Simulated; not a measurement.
# Co3Sn2S2: parallel and opposed starts, part 2 of 2

Wanted: the moments of Co3Sn2S2 and the energy of each order that was tried.

Plane-wave spin-polarised DFT; first run at PBE; each input names its own settings.

So far, largest site moment (μB): step 2 (run 1 (ferro +++)) 0.344; step 3 (start 2: antiferro q=(0,0,1/2) +−+−+−) 0.140; step 5 (run 4 (antiferro q=(1/2,1/2,1/2) +−+−+−)) 0.220.

## 6. Run 5 (antiferro q=(0,0,1/2) +−+−−+)

Level of this step: PBE; plane-wave spin-polarised DFT, collinear, PAW, self-consistent single point; PAW set soft_1.

This order needs a doubled cell of 14 atoms.

Input file input.yaml:

```yaml
crystal:
  lattice:
    - [2.678695, 1.5465452793, 4.3758]
    - [-2.678695, 1.5465452793, 4.3758]
    - [0.0, -6.1861811174, 8.7516]
  atoms:
    - { symbol: Co, position: [0.0, 0.0, 0.25], spin: 2.0 }
    - { symbol: Co, position: [0.0, 0.0, 0.75], spin: -2.0 }
    - { symbol: Co, position: [0.5, 0.0, 0.0], spin: 2.0 }
    - { symbol: Co, position: [0.5, 0.0, 0.5], spin: -2.0 }
    - { symbol: Co, position: [0.0, 0.5, 0.0], spin: -2.0 }
    - { symbol: Co, position: [0.0, 0.5, 0.5], spin: 2.0 }
    - { symbol: Sn, position: [0.5, 0.5, 0.25] }
    - { symbol: Sn, position: [0.5, 0.5, 0.75] }
    - { symbol: Sn, position: [0.0, 0.0, 0.0] }
    - { symbol: Sn, position: [0.0, 0.0, 0.5] }
    - { symbol: S, position: [0.283, 0.283, 0.1415] }
    - { symbol: S, position: [0.283, 0.283, 0.6415] }
    - { symbol: S, position: [0.717, 0.717, 0.3585] }
    - { symbol: S, position: [0.717, 0.717, 0.8585] }
magnetization:
  spin_polarized: true
kpoints:
  mp_grid: { grid: [8, 8, 4] }
hamiltonian:
  xc: pbe
  pseudopotentials: { kind: paw, paw: { folder: soft_1 } }
scf:
  occupations: { method: fermi_dirac, width: 0.05 }
  lower_state_search: "off"
checkpoint:
  write: ground.run
  compress: false
  write_wavefunctions: false
  write_every: 100000
```

Run with:

```console
$ dft run input.yaml --threads 8 --pin off --max-ram 15360MiB --backend cpu --events-out ev --progress --plain --runs-dir out
```

Numbers of over 12 decimals in the logs are rounded to 6 here.

What it wrote:

```text
[...]
Crystal: 14 atoms, lattice volume = 217.533 Å³
Basis set: ecut = 420 eV, 4229 PW (Γ)
Bands: 117, of which v1, the nominal top of the filled ones, is band 91 counted from 1 (90 counted from 0)
Symmetry: 2 space group operations
[...]
k-points: 78 of 256 (time reversal used)
[...]
Starting moments: Σ|m| = 12 μB on 6 of 14 sites
[...]
Free energy (F): -58467.066816 eV
[...]
Internal energy: -58466.961944 eV  (E = F + TS)
E sigma→0 (E₀):  -58467.014380 eV
Entropy (-TS):   -0.104871 eV (-7.491 meV/atom)
Fermi energy:    14.173182 eV
[...]
[key lines of the parts left out:]
SCF converged after 25 iterations
Magnetization: 0.0000 μB (91.0000 up, 91.0000 down)
```

Wall time 72 s (8 threads of Arm Neoverse V1, shared host); peak memory 2.7 GiB.

The run ends non-magnetic by the rule used here (no moment over 0.15 μB; the largest is 0.000), 4.13 meV an atom above the first run in free energy.

## 7. Order 6, typed as antiferro q=(0,1/2,1/2) +−+−+−

The cell is doubled to 14 atoms to hold this order.

input.yaml, the sections that differ from step 6:

```yaml
crystal:
  lattice:
    - [2.678695, 1.5465452793, 4.3758]
    - [-5.35739, 3.0930905586, 8.7516]
    - [-2.678695, -1.5465452794, 8.7516]
  atoms:
    - { symbol: Co, position: [0.0, 0.75, 0.5], spin: 2.0 }
    - { symbol: Co, position: [0.0, 0.25, 0.5], spin: -2.0 }
    - { symbol: Co, position: [0.5, 0.0, 0.0], spin: 2.0 }
    - { symbol: Co, position: [0.5, 0.5, 0.0], spin: -2.0 }
    - { symbol: Co, position: [0.0, 0.25, 0.0], spin: 2.0 }
    - { symbol: Co, position: [0.0, 0.75, 0.0], spin: -2.0 }
    - { symbol: Sn, position: [0.5, 0.0, 0.5] }
    - { symbol: Sn, position: [0.5, 0.5, 0.5] }
    - { symbol: Sn, position: [0.0, 0.0, 0.0] }
    - { symbol: Sn, position: [0.0, 0.5, 0.0] }
    - { symbol: S, position: [0.283, 0.0, 0.283] }
    - { symbol: S, position: [0.283, 0.5, 0.283] }
    - { symbol: S, position: [0.717, 0.0, 0.717] }
    - { symbol: S, position: [0.717, 0.5, 0.717] }
kpoints:
  mp_grid: { grid: [8, 4, 8] }
# magnetization, hamiltonian, scf, checkpoint: as in step 6
```

What it wrote:

```text
[...]
Crystal: 14 atoms, lattice volume = 217.533 Å³
Basis set: ecut = 420 eV, 4209 PW (Γ), FFT grids on a1, a2−a3, −a1+a3
Bands: 117, of which v1, the nominal top of the filled ones, is band 91 counted from 1 (90 counted from 0)
Symmetry: 2 space group operations
[...]
k-points: 86 of 256 (time reversal used)
[...]
Free energy (F): -58467.069257 eV
[...]
Internal energy: -58466.974480 eV  (E = F + TS)
E sigma→0 (E₀):  -58467.021869 eV
Entropy (-TS):   -0.094777 eV (-6.770 meV/atom)
Fermi energy:    14.170889 eV
[...]
[key lines of the parts left out:]
SCF converged after 24 iterations
Magnetization: 0.0000 μB (91.0000 up, 91.0000 down)
```

It took 73 s on 8 threads; peak memory 2.8 GiB.

The run ends antiferromagnetic, with moments up to 0.160 μB; some typed moments fell under 0.15 μB, 3.96 meV an atom above the first run in free energy.

## 8. The states side by side

Lowest of the starts tried; no proof of the ground state; «order kept» is no where a typed moment turned over or fell under 0.15 μB. Ranking, by row:

```csv
typed order,final state,order kept,energy over the lowest (meV an atom),energy (meV a magnetic atom),largest moment (μB),net moment (μB a cell),atoms
ferro +++,ferromagnetic,yes,0,0,0.344,0.967,7
"antiferro q=(1/2,1/2,1/2) +-+-+-",antiferromagnetic,yes,3.368,7.86,0.22,0,14
"antiferro q=(0,1/2,1/2) +-+-+-",antiferromagnetic,no,3.956,9.232,0.16,0,14
"antiferro q=(0,0,1/2) +-+-+-",non-magnetic,no,4.081,9.522,0.14,0,14
"antiferro q=(0,0,1/2) +-+--+",non-magnetic,no,4.131,9.638,0,0,14
"antiferro q=(0,1/2,1/2) +-+--+",non-magnetic,no,4.133,9.645,0,0,14
```

## 9. Outcome

* lowest state found: ferromagnetic (typed ferro +++)
* largest site moment in that state: 0.344 μB
* net moment a cell in that state: 0.97 μB
* next state: antiferromagnetic, 7.86 meV a magnetic atom higher

What this shows: Of the runs that finished, the ferromagnetic state from the start «ferro +++» lies lowest, with moments up to 0.344 μB, 7.9 meV a magnetic atom below the next, an antiferromagnetic state. 4 of 6 starts lost or turned typed moments, so their energies belong to the state reached, not the one typed. These are free energies at a smearing of 0.05 eV; extrapolated to zero width the step to the next state is 11.6 meV a magnetic atom.

To bear in mind: Only free energies at a smearing of 0.05 eV are compared; with states at the Fermi level the differences shift at zero width. Only 5 distinct end states were reached, which is no proof of the ground state: further patterns and wavevectors are not in the ranking. The cell is a database entry; whether it is the phase that this substance takes at low temperature was not checked, so the results belong to this structure alone. The program's own search for lower states was off in the run that this rests on. This state has no gap, for one spin at least. Whether the real crystal is a metal was not checked: correlation or a distortion that this level or cell lacks can open a gap in such compounds.

[Logs and program files are shortened in this print: banners, set-up blocks, solver, clock and traceback lines can be left out without a mark of their own.]

[Logs are printed without paths, hosts, clocks, repeated set-up lines and the standing remarks that a program may print on its own settings, such as how far it seeks lower states.]

[Hosts, paths, dates, database ids (printed as entryN), source tags and the programs' standing remarks are cut or masked in the printed files.]

[Where a cell is said to come from a database of computed structures, the database is the Materials Project.]
